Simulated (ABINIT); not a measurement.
Related calculations, starting from AlP (F-43m).

```
Al P
1.0
     0.00000    2.73648    2.73648
     2.73648    0.00000    2.73648
     2.73648    2.73648    0.00000
Al P
1 1
Direct
  0.00000 0.00000 0.00000
  0.75000 0.75000 0.75000
```

The cell and positions are those that the Materials Project relaxed with its own functionals (PBE, PBE+U or r2SCAN), kept fixed.

G0W0 on PBE (6×6×6 mesh, Godby-Needs plasmon pole), bands and screening cutoff raised together. Program: ABINIT 10.8.3.

| run | 1000 / bands | G0W0 gap (eV) |
| --- | --- | --- |
| 720 bands, screening to 466.9 eV | 1.389 | 2.443 |
| 318 bands, screening to 269.4 eV | 3.145 | 2.424 |
| 210 bands, screening to 203.5 eV | 4.762 | 2.406 |
| 134 bands, screening to 149.7 eV | 7.463 | 2.369 |

Q: Fit the values against 1000 / bands by a straight line and predict the withheld run, 487 bands, screening to 359.2 eV (1000 / bands = 2.053). How good is the prediction?

Least squares: the means are x = 4.19 and y = 2.411 eV; Σ(x − x̄)(y − ȳ) = -0.2435 and Σ(x − x̄)² = 19.98, so the slope is -0.01219.

G0W0: 2.462 −0.01219 x eV, with an r.m.s. residual of 0.002 eV. It predicts 2.437 eV; the run gave 2.436 eV, a miss of −0.001 eV, 1 % of the range of the series. The prediction is good.

The intercept estimates the gap at the basis limit on this mesh.

Limits: not at the basis limit.

Wall times in the study that this comes from, which may hold more runs than are used here (ABINIT, PBE, AlP, 2 atoms, k-mesh 6×6×6, cutoff 18 Ha), all on 4 MPI ranks of Arm Neoverse V2, shared host:

| run | bands | screening cutoff | frequencies | wall time |
| --- | --- | --- | --- | --- |
| SCF | – | – | – | 2.8 s |
| states at fixed density | 1052 | – | – | 8.5 s |
| screening | 134 | 5.5 Ha | plasmon pole | 42 s |
| G0W0 self-energy | 134 | 5.5 Ha | plasmon pole | 18 s |
| screening | 210 | 7.5 Ha | plasmon pole | 92 s |
| G0W0 self-energy | 210 | 7.5 Ha | plasmon pole | 65 s |
| screening | 318 | 9.9 Ha | plasmon pole | 3.2 min |
| G0W0 self-energy | 318 | 9.9 Ha | plasmon pole | 3.3 min |
| screening | 487 | 13.2 Ha | plasmon pole | 9.8 min |
| G0W0 self-energy | 487 | 13.2 Ha | plasmon pole | 11 min |
| screening | 720 | 17.2 Ha | plasmon pole | 31 min |
| G0W0 self-energy | 720 | 17.2 Ha | plasmon pole | 39 min |

Each time is that of one step. Some steps read the files of earlier runs, which need not all be listed here.

[Paths, hosts, dates, memory and timing lines, banners, echoed tables and standing remarks are left out of the program output.]

[Logs are printed without paths, hosts, clocks, repeated set-up lines and the standing remarks that a program may print on its own settings, such as how far it seeks lower states.]

[Runs of the session that timed out or met a known fault of the program may be left out.]

[Hosts, paths, dates, database ids (printed as entryN), source tags and the programs' standing remarks are cut or masked in the printed files.]

[G0W0 gaps are taken among the corrected bands and points alone; a level outside them can change the order at an edge.]

[Where the unnamed code stands beside ABINIT at settings called matched, ABINIT's density can come from a denser mesh and the files from another edition; pairs whose starting gaps differed by over 0.03 eV were left out, so agreement reads better than it is.]
